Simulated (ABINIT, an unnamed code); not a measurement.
# NaF (Villiaumite): G0W0 on several meshes in ABINIT, part 2 of 2

Wanted: mesh dependence of G0W0 for NaF (Villiaumite).

ABINIT 10.8.3.22 (patched build); PBEsol and many-body steps on it, plane waves. Known limits of the many-body steps: not at the basis limit; coarse k mesh.

So far. Step 4 (4×4×4): The gap on the mesh goes from 6.18 eV to 10.45 eV, a correction of +4.27 eV. Step 5 (Empty states on the mesh, 6×6×6 mesh, 42 bands): On this mesh the gap is 6.181 eV.

## 6. Screening, 6×6×6 mesh, 38 bands, screening to 141.5 eV

This step: RPA screening on PBEsol, plane waves, norm-conserving pseudopotentials.

The input, run.abi:

```
acell 3*1.0 Angstrom
rprim 
  -0.000000000000 2.320000000000 2.320000000000
  2.320000000000 -0.000000000000 2.320000000000
  2.320000000000 2.320000000000 -0.000000000000
ntypat 2
znucl 11 9
natom 2
typat 1 2
xred 
  0.000000000000 0.000000000000 0.000000000000
  0.500000000000 0.500000000000 0.500000000000
pp_dirpath "pseudos"
pseudos "Na.upf, F.upf"
ecut 38
ngkpt 6 6 6
nshiftk 1
shiftk 0 0 0
kptopt 1
chksymbreak 0
istwfk *1
occopt 1
irdwfk 1
optdriver 3
nband 38
ecuteps 5.2
inclvkb 2
awtr 1
symchi 1
indata_prefix "in"
outdata_prefix "out"
tmpdata_prefix "tmp"
```

On the command line:

```sh
$ abinit run.abi > log
```

Numbers of over 12 decimals in the logs are rounded to 6 here.

The program printed:

```text
.Version 10.8.3.22 of ABINIT. v10.8.2 released Aug 2026.

 Symmetries : space group Fm -3 m (#225); Bravais cF (face-center cubic)
[... echo of the input left out ...]
== DATASET  1 ==================================================================
-   mpi_nproc: 1, omp_nthreads: -1 (-1 if OMP is not activated)

--- !DatasetInfo
iteration_state: {dtset: 1, }
dimensions: {natom: 2, nkpt: 16, mband: 38, nsppol: 1, nspinor: 1, nspden: 1, mpw: 1917, }
cutoff_energies: {ecut:  38.0, pawecutdg:  -1.0, }
electrons: {nelect:   1.60000000E+01, charge:   0.00000000E+00, occopt:   1.00000000E+00, tsmear:   1.00000000E-02, }

 SCREENING: Calculation of the susceptibility and dielectric matrices

 Based on a program developped by R.W. Godby, V. Olevano, G. Onida, and L. Reining.
 Incorporated in ABINIT by V. Olevano, G.-M. Rignanese, and M. Torrent.
.Using double precision arithmetic ; gwpc =  8

[... cell and pseudopotentials left out ...]
--------------------------------------------------------------------------------

 ==== K-mesh for the wavefunctions ====
 Number of points in the irreducible wedge :    16
[... list of points left out ...]
 Together with 48 symmetry operations and time-reversal symmetry
 yields   216 points in the full Brillouin Zone.

 ==== Q-mesh for the screening function ====
 Number of points in the irreducible wedge :    16
[... list of points left out ...]
 Together with 48 symmetry operations and time-reversal symmetry
 yields   216 points in the full Brillouin Zone.

 setmesh: FFT mesh size selected  =    24x   24x   24
          total number of points  =        13824

 vcoul_init : cutoff-mode = AUXILIARY_FUNCTION
 q-points for optical limit:   1
     1)      0.000010    0.000020    0.000030

- screening: taking advantage of time-reversal symmetry
- Maximum band index for partially occupied states nbvw = 8
- Remaining bands to be divided among processors   nbcw = 30
- Number of bands treated by each node ~30

 Number of electrons calculated from density =   16.0000; Expected =   16.0000
 average of density, n =  0.094936
 r_s =    1.3599
 omega_plasma =   29.7215 [eV]

 calculating chi0 at frequencies [eV] :
  1    0.000000E+00    0.000000E+00
  2    0.000000E+00    2.972147E+01

--------------------------------------------------------------------------------
  q-point number  1        q = ( 0.000000, 0.000000, 0.000000) [r.l.u.]
--------------------------------------------------------------------------------
[... chi0 elements left out ...]
 For q-point:  0.000010 0.000020 0.000030
  dielectric constant =   1.8103
  dielectric constant without local fields =   1.8982

  Average fulfillment of the sum rule on Im[epsilon] for q-point    1 :     34.28  [%]
[... wings left out ...]
  q-point number  2        q = ( 0.166667, 0.000000, 0.000000) [r.l.u.]
--------------------------------------------------------------------------------
[... chi0 elements left out ...]
  Average fulfillment of the sum rule on Im[epsilon] for q-point    2 :     54.64  [%]

 [... 14 further q-points ...]
```

Numbers from this step:

```
ε∞ with local fields, on this mesh, along the program's q direction : 1.810
the same without local fields                                       : 1.898
plasma frequency                                                    : 29.72 eV
plane waves in the screening matrix                                 : 113
```

## 7. 6×6×6

This step: G0W0 on PBEsol, plane waves, norm-conserving pseudopotentials.

Edit run.abi of step 6 so:

```diff
@@ -23,8 +23,15 @@
 irdwfk 1
-optdriver 3
+optdriver 4
 nband 38
+gwcalctyp 0
+ecutsigx 38
+symsigma 1
+nkptgw 1
+kptgw 
+  0.0000000000 0.0000000000 0.0000000000
+bdgw 
+  6 12
 ecuteps 5.2
-inclvkb 2
-awtr 1
-symchi 1
+irdscr 1
+ppmodel 1
 indata_prefix "in"
```

On the command line:

```sh
$ abinit run.abi > log
```

The program printed:

```text
.Version 10.8.3.22 of ABINIT. v10.8.2 released Aug 2026.

 Symmetries : space group Fm -3 m (#225); Bravais cF (face-center cubic)
[... echo of the input left out ...]
== DATASET  1 ==================================================================
-   mpi_nproc: 1, omp_nthreads: -1 (-1 if OMP is not activated)

--- !DatasetInfo
iteration_state: {dtset: 1, }
dimensions: {natom: 2, nkpt: 16, mband: 38, nsppol: 1, nspinor: 1, nspden: 1, mpw: 1917, }
cutoff_energies: {ecut:  38.0, pawecutdg:  -1.0, }
electrons: {nelect:   1.60000000E+01, charge:   0.00000000E+00, occopt:   1.00000000E+00, tsmear:   1.00000000E-02, }

 SIGMA: Calculation of the GW corrections

 Based on a program developped by R.W. Godby, V. Olevano, G. Onida, and L. Reining.
 Incorporated in ABINIT by V. Olevano, G.-M. Rignanese, and M. Torrent.
.Using double precision arithmetic ; gwpc =  8

[... cell and pseudopotentials left out ...]
--------------------------------------------------------------------------------

 ==== K-mesh for the wavefunctions ====
 Number of points in the irreducible wedge :    16
[... list of points left out ...]
 Together with 48 symmetry operations and time-reversal symmetry
 yields   216 points in the full Brillouin Zone.

 ==== Q-mesh for screening function ====
 Number of points in the irreducible wedge :    16
[... list of points left out ...]
 Together with 48 symmetry operations and time-reversal symmetry
 yields   216 points in the full Brillouin Zone.

 vcoul_init : cutoff-mode = AUXILIARY_FUNCTION
 q-points for optical limit:   1
     1)      0.000010    0.000020    0.000030
 setmesh: FFT mesh size selected  =    36x   36x   36
          total number of points  =        46656

 Number of electrons calculated from density =   16.0000; Expected =   16.0000
[...]
number of q-points in BZ                          216
 number of frequencies for dSigma/dE                 9
 frequency step for dSigma/dE [eV]                0.25
 number of omega for Sigma on real axis              0
 max omega for Sigma on real axis  [eV]           0.00
 zcut for avoiding poles [eV]                     0.10

 EPSILON^-1 parameters (SCR file):
 dimension of the eps^-1 matrix on file            113
 dimension of the eps^-1 matrix used               113
 number of plane-waves for wavefunctions          1917
 number of bands                                    38
 number of q-points in IBZ                          16
 number of frequencies                               2
 number of real frequencies                          1
 number of imag frequencies                          1

 matrix elements of self-energy operator (all in [eV])

 Perturbative Calculation

--- !SelfEnergy_ee
iteration_state: {dtset: 1, }
kpoint     : [   0.000,    0.000,    0.000, ]
spin       : 1
KS_gap     :    6.180
QP_gap     :   10.467
Delta_QP_KS:    4.287
data: !SigmaeeData |
     Band     E0 <VxcDFT>   SigX SigC(E0)      Z dSigC/dE  Sig(E)    E-E0       E
        6  -1.485 -22.214 -30.136   4.746   0.821  -0.218 -24.821  -2.608  -4.092
        7  -1.485 -22.214 -30.136   4.746   0.821  -0.218 -24.821  -2.608  -4.092
        8  -1.485 -22.214 -30.136   4.746   0.821  -0.218 -24.821  -2.608  -4.092
        9   4.696  -9.609  -5.305  -2.446   0.904  -0.106  -7.930   1.679   6.375
       10  17.416  -7.362  -2.148  -2.936   0.900  -0.111  -5.311   2.051  19.467
       11  17.416  -7.362  -2.148  -2.936   0.900  -0.111  -5.311   2.051  19.467
       12  17.416  -7.362  -2.148  -2.936   0.900  -0.111  -5.311   2.051  19.467

== END DATASET(S) ==============================================================
================================================================================

 -outvars: echo values of variables after computation  --------
           etotal      0.0000000000E+00
            nband          38
             nkpt          16
          spgroup         225
 [... the other variables as echoed above ...]

 Calculation completed.
```

Numbers from this step:

```
G0W0 gap on the points computed              : 10.47 eV
starting gap on the mesh                     : 6.181 eV
k of the valence top                         : 0, 0, 0
k of the conduction bottom                   : 0, 0, 0
Z at the valence top                         : 0.821
Z at the conduction bottom                   : 0.904
least direct G0W0 gap on the computed points : 10.47 eV
```

Against G0W0 in ABINIT (4×4×4 mesh, 38 bands, screening to 141.5 eV, Godby-Needs plasmon pole), the gap moves by +0.014 eV.

## 8. The runs together

| run | mesh | bands | screening cutoff (eV) | DFT gap (eV) | gap on the mesh (eV) | direct (eV) | ε∞ used |
| --- | --- | --- | --- | --- | --- | --- | --- |
| 4×4×4 | 4×4×4 | 38 | 141.5 | 6.181 | 10.453 | 10.453 | 1.82 |
| 6×6×6 | 6×6×6 | 38 | 141.5 | 6.181 | 10.467 | 10.467 | 1.81 |

## 9. Summary of results

- 4×4×4: 10.453 eV
- 6×6×6: 10.467 eV
- known limits: not at the basis limit; coarse k mesh

**Reading.** 6×6×6: +0.014 eV against 4×4×4. Bands and cutoff are finite, so the gap is not at the basis limit. The miss can reach some tenths of an eV and take either sign; the mesh is an error of its own. In the G0W0 runs levels were corrected at 1 k point alone, so a gap called «on the mesh» is the least over those, and an edge elsewhere would be missed. The 4×4×4 mesh is coarse for this cell, which bears on the long-range parts of exchange and screening.

[Paths, hosts, dates, memory and timing lines, banners, echoed tables and standing remarks are left out of the program output.]

[Logs are printed without paths, hosts, clocks, repeated set-up lines and the standing remarks that a program may print on its own settings, such as how far it seeks lower states.]

[Runs of the session that timed out or met a known fault of the program may be left out.]

[Hosts, paths, dates, database ids (printed as entryN), source tags and the programs' standing remarks are cut or masked in the printed files.]

[G0W0 gaps are taken among the corrected bands and points alone; a level outside them can change the order at an edge.]

[Where the unnamed code stands beside ABINIT at settings called matched, ABINIT's density can come from a denser mesh and the files from another edition; pairs whose starting gaps differed by over 0.03 eV were left out, so agreement reads better than it is.]
